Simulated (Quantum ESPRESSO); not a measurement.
# MgO (Periclase): functionals and potentials for phonons, part 3 of 7

Wanted: the same phonon run on MgO (Periclase) at several levels.

Quantum ESPRESSO 7.5; DFT LDA, scalar-relativistic, plane waves, PseudoDojo norm-conserving pseudopotentials.

So far, mean static dielectric tensor (ions relaxed, fixed cell): step 6 (modes with the sum rule) 9.75.

The database entry behind the starting cell differs from later determinations by our own check (about 0.1 % long), so it need not match the best structure at ambient conditions.

### 10. Linear response at Γ, PBEsol, PseudoDojo NC

Level of this step: DFT PBEsol, scalar-relativistic, plane waves, PseudoDojo norm-conserving pseudopotentials (Quantum ESPRESSO).

It starts from a fresh copy of the ground state of step 9.

Contents of ph.in:

```
phonons
&inputph
   prefix = 'x'
   outdir = './tmp'
   fildyn = 'g.dyn'
   tr2_ph = 1.0d-18
   epsil = .true.
/
0.000000000000 0.000000000000 0.000000000000
```

Launch:

```console
$ OMP_NUM_THREADS=1 mpirun -n 4 ph.x -nk 4 -in ph.in > ph.out
```

What it wrote:

```text
[banners, grids, parts of the stress and lines that vanish by symmetry left out]
[banner, memory and clock lines left out]
Program PHONON v.7.5

[...]
Exchange-correlation= PBESOL
                           (   1   4  10   8   0   0   0)
[...]
kinetic-energy cut-off    =      84.0000  Ry
     charge density cut-off    =     336.0000  Ry
     convergence threshold     =      1.0E-18
[...]
Exchange-correlation= PBESOL
                           (   1   4  10   8   0   0   0)
[...]
q = (   0.0000000   0.0000000   0.0000000 )
     49 Sym.Ops. (with q -> -q+G )
     G cutoff =  539.7068  (  13323 G-vectors)     FFT grid: ( 36, 36, 36)
     number of k points=    72
[...]
Mode symmetry, O_h (m-3m)  point group:
[...]
Dielectric constant
[...]
End of electric fields calculation
          Dielectric constant in cartesian axis
          (       3.233592255      -0.000000000       0.000000000 )
[...]
Ey  (       -0.00000        1.98597        0.00000 )
      Ez  (       -0.00000        0.00000        1.98597 )
           atom    2  O     Mean Z*:       -1.98564
      Ex  (       -1.98564       -0.00000        0.00000 )
      Ey  (       -0.00000       -1.98564        0.00000 )
      Ez  (        0.00000        0.00000       -1.98564 )
          Effective charges Sum: Mean:        0.00033
[...]
Effective charges (d Force / dE) in cartesian axis with asr applied:
           atom    1  Mg    Mean Z*:        1.98580
[...]
atom    2  O     Mean Z*:       -1.98580
[...]
q = (    0.000000000   0.000000000   0.000000000 )
[...]
freq (    1) =      -0.732253 [THz] =     -24.425337 [cm-1]
     freq (    2) =      -0.732253 [THz] =     -24.425337 [cm-1]
     freq (    3) =      -0.732253 [THz] =     -24.425337 [cm-1]
     freq (    4) =      11.551680 [THz] =     385.322553 [cm-1]
     freq (    5) =      11.551680 [THz] =     385.322553 [cm-1]
     freq (    6) =      11.551680 [THz] =     385.322553 [cm-1]
[...]
Mode symmetry, O_h (m-3m)  point group:
     freq (   1-   3) =        -24.4  [cm-1]   --> T_1u G_15  G_4- I
     freq (   4-   6) =        385.3  [cm-1]   --> T_1u G_15  G_4- I
```

Run time: 2.1 min. Hardware: 4 MPI ranks of Arm Neoverse V1, shared host; 8.4 min of CPU time.

Read from the output:

* miss of the charge sum rule: 3.30e-4 e
* largest acoustic frequency at the zone centre before the sum rule: -24.43 cm⁻¹
* highest optical zone-centre mode (no LO-TO term): 385.3 cm⁻¹
* lowest optical zone-centre mode: 385.3 cm⁻¹
* mean high-frequency dielectric constant: 3.234
* largest Born charge in size (third of the trace): 1.986 e

Born charge (rows field, columns displacement), before the sum rule (e), principal values of the symmetric part by kind of site:

| atom | atoms with these values | low | middle | high | mean |
| --- | --- | --- | --- | --- | --- |
| Mg1 | 1 | 1.99 | 1.99 | 1.99 | 1.99 |
| O2 | 1 | -1.99 | -1.99 | -1.99 | -1.99 |

In full for Mg1:

```
1.99 0.00 0.00
0.00 1.99 0.00
0.00 0.00 1.99
```

The acoustic modes at Γ come out as far as 24.4 cm⁻¹ from zero, where they should vanish, a sizeable error of basis and grid or of the response kernel of this functional; the Born charges miss their sum rule by 3.3e-4 e, which is good.

### 11. Zone-centre analysis, PBEsol, PseudoDojo NC

Contents of dynmat.in:

```
&input
   fildyn = 'g.dyn'
   asr = 'simple'
   fileig = 'dynmat.eig'
   lperm = .true.
/
```

Launch:

```console
$ dynmat.x -in dynmat.in > dynmat.out
```

What it wrote:

```text
[banners, grids, parts of the stress and lines that vanish by symmetry left out]
[banner, memory and clock lines left out]
Program DYNMAT v.7.5

     Reading Dynamical Matrix from file g.dyn
     ...Force constants read
     ...epsilon and Z* read
     A direction for q was not specified:TO-LO splitting will be absent

     Polarizability (A^3 units)
     multiply by 0.573220 for Clausius-Mossotti correction
         3.325102   -0.000000   -0.000000
        -0.000000    3.325102   -0.000000
[...]
IR activities are in (D/A)^2/amu units

# mode   [cm-1]    [THz]      IR
    1     -0.00   -0.0000    0.0000
    2     -0.00   -0.0000    0.0000
    3     -0.00   -0.0000    0.0000
    4    386.77   11.5951    9.4298
    5    386.77   11.5951    9.4298
    6    386.77   11.5951    9.4298

Electronic dielectric permittivity tensor (relative, adimensional)
[...]
... with zone-center polar mode contributions
[...]
0.000000   10.420388    0.000000
         0.000000    0.000000   10.420388
```

Elapsed: 0.45 s, on 1 thread.

Numbers from this step:

```yaml
highest_optical_zone_centre_mode_no_lo_to_term: 386.8 cm⁻¹
lowest_optical_zone_centre_mode: 386.8 cm⁻¹
mean_static_dielectric_constant: 10.42
```

Unit eigenvectors of the mass-weighted matrix after the sum rule; no LO-TO term. Modes at Γ, with each element's share of the kinetic energy:

| mode | frequency (cm⁻¹) | symmetry | Mg % | O % |
| --- | --- | --- | --- | --- |
| 1 | 0.0 | acoustic | 60 | 40 |
| 2 | 0.0 | acoustic | 60 | 40 |
| 3 | 0.0 | acoustic | 60 | 40 |
| 4 | 386.8 | T1u | 40 | 60 |
| 5 | 386.8 | T1u | 40 | 60 |
| 6 | 386.8 | T1u | 40 | 60 |

With PBEsol and PseudoDojo NC the highest optical mode lies at 387 cm⁻¹, -5.5 % from the first level, in a cell 3.9 % larger.

### 12. Check by a frozen phonon, PBEsol, PseudoDojo NC

The atoms are moved along one mode, by 0.015 Å at most in any Cartesian component, and the restoring forces give its frequency without the response code: a check of the response kernel of this functional.

Contents of frozen.in:

```
&control
   calculation = 'scf'
   prefix = 'x'
   outdir = './tmp'
   pseudo_dir = './pseudo'
   tprnfor = .true.
/
&system
   ibrav = 2
   celldm(1) = 7.96322876
   nat = 2
   ntyp = 2
   ecutwfc = 84.0
   occupations = 'fixed'
   nbnd = 10
/
&electrons
   conv_thr = 1.0d-11
   mixing_beta = 0.7
   electron_maxstep = 100
/
ATOMIC_SPECIES
 Mg     24.3050  Mg.upf
 O      15.9990  O.upf
ATOMIC_POSITIONS crystal
 Mg    -0.002342840  -0.002342840   0.002342840
 O      0.503559598   0.503559598   0.496440402
K_POINTS automatic
 12 12 12 0 0 0
```

Launch:

```console
$ OMP_NUM_THREADS=1 mpirun -n 4 pw.x -nk 4 -in frozen.in > frozen.out
```

What it wrote:

```text
[banner, memory and clock lines left out]
Program PWSCF v.7.5

     G-vector sticks info

     bravais-lattice index     =            2
     lattice parameter (alat)  =       7.9632  a.u.
     unit-cell volume          =     126.2431 (a.u.)^3
     number of atoms/cell      =            2
     number of atomic types    =            2
     number of electrons       =        16.00
     number of Kohn-Sham states=           10
     kinetic-energy cutoff     =      84.0000  Ry
     charge density cutoff     =     336.0000  Ry
     scf convergence threshold =      1.0E-11
     mixing beta               =       0.7000
     number of iterations used =            8  plain     mixing
     Exchange-correlation= PBESOL
                           (   1   4  10   8   0   0   0)

     celldm(1)=   7.963229  celldm(2)=   0.000000  celldm(3)=   0.000000
     celldm(4)=   0.000000  celldm(5)=   0.000000  celldm(6)=   0.000000

     crystal axes: (cart. coord. in units of alat)
               a(1) = (  -0.500000   0.000000   0.500000 )
               a(2) = (   0.000000   0.500000   0.500000 )
               a(3) = (  -0.500000   0.500000   0.000000 )

     reciprocal axes: (cart. coord. in units 2 pi/alat)
               b(1) = ( -1.000000 -1.000000  1.000000 )
               b(2) = (  1.000000  1.000000  1.000000 )
               b(3) = ( -1.000000  1.000000 -1.000000 )

     PseudoPot. # 1 for Mg read from file:
     ./pseudo/Mg.upf
     Pseudo is Norm-conserving, Zval = 10.0
     Using radial grid of 1510 points,  4 beta functions with:
                l(1) =   0
                l(2) =   0
                l(3) =   1
                l(4) =   1

     PseudoPot. # 2 for O  read from file:
     ./pseudo/O.upf
     Pseudo is Norm-conserving + core correction, Zval =  6.0
     Using radial grid of  936 points,  5 beta functions with:
                l(1) =   0
                l(2) =   0
                l(3) =   1
                l(4) =   1
                l(5) =   2

     atomic species   valence    mass     pseudopotential
     Mg               10.00    24.30500     Mg( 1.00)
     O                 6.00    15.99900     O ( 1.00)

      8 Sym. Ops. (no inversion) found

   Cartesian axes

     site n.     atom                  positions (alat units)
         1        Mg     tau(   1) = (   0.0000000   0.0000000  -0.0023428  )
         2        O      tau(   2) = (  -0.5000000   0.5000000   0.5035596  )

     number of k points=   163

     Number of k-points >= 100: set verbosity='high' to print them.

     Dense  grid:    13323 G-vectors     FFT dimensions: (  36,  36,  36)

     Initial potential from superposition of free atoms

     starting charge      15.9992, renormalised to      16.0000
     Starting wfcs are    9 randomized atomic wfcs +    1 random wfcs

     per-process dynamical memory:    23.3 Mb

     Self-consistent Calculation

     iteration #  1     ecut=    84.00 Ry     beta= 0.70
     Davidson diagonalization with overlap
     ethr =  1.00E-02,  avg # of iterations =  4.0

     total energy              =    -151.66868740 Ry
     estimated scf accuracy    <       0.35821628 Ry

     iteration #  2     ecut=    84.00 Ry     beta= 0.70
     Davidson diagonalization with overlap
     ethr =  2.24E-03,  avg # of iterations =  2.2

     total energy              =    -151.76588966 Ry
     estimated scf accuracy    <       0.31163598 Ry

     iteration #  3     ecut=    84.00 Ry     beta= 0.70
     Davidson diagonalization with overlap
     ethr =  1.95E-03,  avg # of iterations =  2.0

     total energy              =    -151.82381917 Ry
     estimated scf accuracy    <       0.00131079 Ry

     iteration #  4     ecut=    84.00 Ry     beta= 0.70
     Davidson diagonalization with overlap
     ethr =  8.19E-06,  avg # of iterations =  3.5

     total energy              =    -151.82401856 Ry
     estimated scf accuracy    <       0.00040502 Ry

     iteration #  5     ecut=    84.00 Ry     beta= 0.70
     Davidson diagonalization with overlap
     ethr =  2.53E-06,  avg # of iterations =  2.1

     total energy              =    -151.82406578 Ry
     estimated scf accuracy    <       0.00000876 Ry

     iteration #  6     ecut=    84.00 Ry     beta= 0.70
     Davidson diagonalization with overlap
     ethr =  5.48E-08,  avg # of iterations =  2.1

     total energy              =    -151.82406917 Ry
     estimated scf accuracy    <       0.00000153 Ry

     iteration #  7     ecut=    84.00 Ry     beta= 0.70
     Davidson diagonalization with overlap
     ethr =  9.59E-09,  avg # of iterations =  1.0

     total energy              =    -151.82406904 Ry
     estimated scf accuracy    <       0.00000043 Ry

     iteration #  8     ecut=    84.00 Ry     beta= 0.70
     Davidson diagonalization with overlap
     ethr =  2.66E-09,  avg # of iterations =  2.0

     total energy              =    -151.82406912 Ry
     estimated scf accuracy    <          5.4E-10 Ry

     iteration #  9     ecut=    84.00 Ry     beta= 0.70
     Davidson diagonalization with overlap
     ethr =  3.37E-12,  avg # of iterations =  2.7

     total energy              =    -151.82406912 Ry
     estimated scf accuracy    <          1.5E-11 Ry

     iteration # 10     ecut=    84.00 Ry     beta= 0.70
     Davidson diagonalization with overlap
     ethr =  1.00E-13,  avg # of iterations =  2.0

     End of self-consistent calculation

     Number of k-points >= 100: set verbosity='high' to print the bands.

     highest occupied, lowest unoccupied level (ev):     7.9189   12.5703

!    total energy              =    -151.82406912 Ry
     estimated scf accuracy    <          1.2E-12 Ry

     The total energy is the sum of the following terms:
     one-electron contribution =     -74.39790637 Ry
     hartree contribution      =      41.37997645 Ry
     xc contribution           =     -24.08650078 Ry
     ewald contribution        =     -94.71963843 Ry

     convergence has been achieved in  10 iterations

     Forces acting on atoms (cartesian axes, Ry/au):

     atom    1 type  1   force =     0.00000000    0.00000000    0.00520690
     atom    2 type  2   force =     0.00000000    0.00000000   -0.00520690

     Total force =     0.007364     Total SCF correction =     0.000000

     XML data file, charge density, pseudopotentials, collected wavefunctions
```

Wall time 13 s (4 MPI ranks); 52 s of CPU time.

This step gave:

| Property | Result |
| --- | --- |
| frequency from the forces | 389.5 cm⁻¹ |
| frequency from linear response | 386.8 cm⁻¹ |

The forces give 389.5 cm⁻¹ against 386.8 cm⁻¹ from linear response after the sum rule and 385.3 cm⁻¹ before it.

### 13. Relaxing the cell and atoms, PBE, PseudoDojo NC

The potential files change with the level, under the same file names as before.

This step: DFT PBE, scalar-relativistic, plane waves, PseudoDojo norm-conserving pseudopotentials (Quantum ESPRESSO 7.5).

Contents of relax.in:

```
&control
   calculation = 'vc-relax'
   prefix = 'x'
   outdir = './tmp'
   pseudo_dir = './pseudo'
   tprnfor = .true.
   tstress = .true.
   forc_conv_thr = 2.0d-05
   etot_conv_thr = 1.0d-07
   nstep = 40
/
&system
   ibrav = 2
   celldm(1) = 7.86187509
   nat = 2
   ntyp = 2
   ecutwfc = 101
   occupations = 'fixed'
   nbnd = 10
/
&electrons
   conv_thr = 1.0d-11
   mixing_beta = 0.7
   electron_maxstep = 100
/
&ions
/
&cell
   press_conv_thr = 0.2
/
ATOMIC_SPECIES
 Mg     24.3050  Mg.upf
 O      15.9990  O.upf
ATOMIC_POSITIONS crystal
 Mg     0.000000000   0.000000000   0.000000000
 O      0.500000000   0.500000000   0.500000000
K_POINTS automatic
 10 10 10 0 0 0
```

Launch:

```console
$ OMP_NUM_THREADS=1 mpirun -n 4 pw.x -nk 4 -in relax.in > relax.out
```

What it wrote:

```text
[banners, grids, parts of the stress and lines that vanish by symmetry left out]
[banner, memory and clock lines left out]
Program PWSCF v.7.5

[...]
kinetic-energy cutoff     =     101.0000  Ry
     charge density cutoff     =     404.0000  Ry
     scf convergence threshold =      1.0E-11
[...]
energy convergence thresh.=      1.0E-07
     force convergence thresh. =      2.0E-05
     press convergence thresh. =      2.0E-01
     Exchange-correlation= PBE
                           (   1   4   3   4   0   0   0)
[...]
48 Sym. Ops., with inversion, found
[...]
number of k points=    47
[...]
End of self-consistent calculation
[...]
highest occupied, lowest unoccupied level (ev):     8.5183   13.6577
!    total energy              =    -152.09965294 Ry
[...]
convergence has been achieved in  10 iterations
[...]
kinetic-energy cutoff     =     101.0000  Ry
     charge density cutoff     =     404.0000  Ry
     scf convergence threshold =      1.0E-13
[...]
press convergence thresh. =      2.0E-01
     Exchange-correlation= PBE
                           (   1   4   3   4   0   0   0)
[...]
48 Sym. Ops., with inversion, found
[...]
number of k points=    47
[...]
End of self-consistent calculation
[...]
highest occupied, lowest unoccupied level (ev):     7.7037   12.1931
!    total energy              =    -152.10265877 Ry
[...]
convergence has been achieved in  14 iterations
[...]
atom    1 type  1   force =     0.00000000   -0.00000000    0.00000000
     atom    2 type  2   force =     0.00000000    0.00000000    0.00000000
     Total force =     0.000000     Total SCF correction =     0.000000
[...]
total   stress  (Ry/bohr**3)                   (kbar)     P=        0.07
[...]
XML data file, charge density, pseudopotentials, collected wavefunctions
```

Run time: 22 s. Hardware: 4 MPI ranks.

The steps of the relaxation:

| step | energy less that of the first step (eV) | largest force (eV/Å) | pressure (GPa) | volume (Å³) |
| --- | --- | --- | --- | --- |
| 1 | 0.0000 | 0.0000 | 11.27 | 18.00 |
| 2 | -0.0401 | 0.0000 | 1.38 | 19.06 |
| 3 | -0.0408 | 0.0000 | 0.13 | 19.21 |
| 4 | -0.0408 | 0.0000 | 0.00 | 19.23 |
| 5 | -0.0408 | 0.0000 | 0.00 | 19.23 |
| 6 | -0.0409 | 0.0000 | 0.01 | 19.23 |

| conventional cell, symmetrised | before | after | change |
| --- | --- | --- | --- |
| a (Å) | 4.160 | 4.253 | +2.2 % |
| b (Å) | 4.160 | 4.253 | +2.2 % |
| c (Å) | 4.160 | 4.253 | +2.2 % |
| volume (Å³/atom) | 9.00 | 9.62 | +6.8 % |

The relaxed structure:

```
Mg O
1.0
    -2.12643    0.00000    2.12643
     0.00000    2.12643    2.12643
    -2.12643    2.12643    0.00000
Mg O
1 1
Direct
  0.00000 0.00000 0.00000
  0.50000 0.50000 0.50000
```

Numbers from this step:

| Quantity | Value |
| --- | --- |
| volume per atom | 9.615 Å³ |
| pressure | 0.007000 GPa |
| gap on the k-mesh | 4.489 eV |

The volume changes by +6.8 % from the cell with which this run began.

### 14. Ground state, PBE, PseudoDojo NC

Contents of scf.in:

```
&control
   calculation = 'scf'
   prefix = 'x'
   outdir = './tmp'
   pseudo_dir = './pseudo'
   tprnfor = .true.
   tstress = .true.
/
&system
   ibrav = 2
   celldm(1) = 8.03675065
   nat = 2
   ntyp = 2
   ecutwfc = 84.0
   occupations = 'fixed'
   nbnd = 10
/
&electrons
   conv_thr = 1.0d-12
   mixing_beta = 0.7
   electron_maxstep = 100
/
ATOMIC_SPECIES
 Mg     24.3050  Mg.upf
 O      15.9990  O.upf
ATOMIC_POSITIONS crystal
 Mg     0.000000000   0.000000000   0.000000000
 O      0.500000000   0.500000000   0.500000000
K_POINTS automatic
 12 12 12 0 0 0
```

Launch:

```console
$ OMP_NUM_THREADS=1 mpirun -n 4 pw.x -nk 4 -in scf.in > scf.out
```

What it wrote:

```text
[banners, grids, parts of the stress and lines that vanish by symmetry left out]
[banner, memory and clock lines left out]
Program PWSCF v.7.5

[...]
kinetic-energy cutoff     =      84.0000  Ry
     charge density cutoff     =     336.0000  Ry
     scf convergence threshold =      1.0E-12
[...]
Exchange-correlation= PBE
                           (   1   4   3   4   0   0   0)
[...]
48 Sym. Ops., with inversion, found
[...]
number of k points=    72
[...]
End of self-consistent calculation
[...]
highest occupied, lowest unoccupied level (ev):     7.7039   12.1933
!    total energy              =    -152.10260896 Ry
[...]
convergence has been achieved in  15 iterations
[...]
atom    1 type  1   force =    -0.00000000   -0.00000000   -0.00000000
     atom    2 type  2   force =     0.00000000    0.00000000    0.00000000
     Total force =     0.000000     Total SCF correction =     0.000000
[...]
total   stress  (Ry/bohr**3)                   (kbar)     P=       -0.44
[...]
XML data file, charge density, pseudopotentials, collected wavefunctions
```

Run time: 8.5 s. Hardware: 4 MPI ranks; 34 s of CPU time.

This step gave:

```yaml
pressure: -0.04400 GPa
```

[end of part 3 of 7]

[Host names and launcher messages were left out of these logs when they were recorded.]

[Logs are printed without paths, hosts, clocks, repeated set-up lines and the standing remarks that a program may print on its own settings, such as how far it seeks lower states.]

[Hosts, paths, dates, database ids (printed as entryN), source tags and the programs' standing remarks are cut or masked in the printed files.]
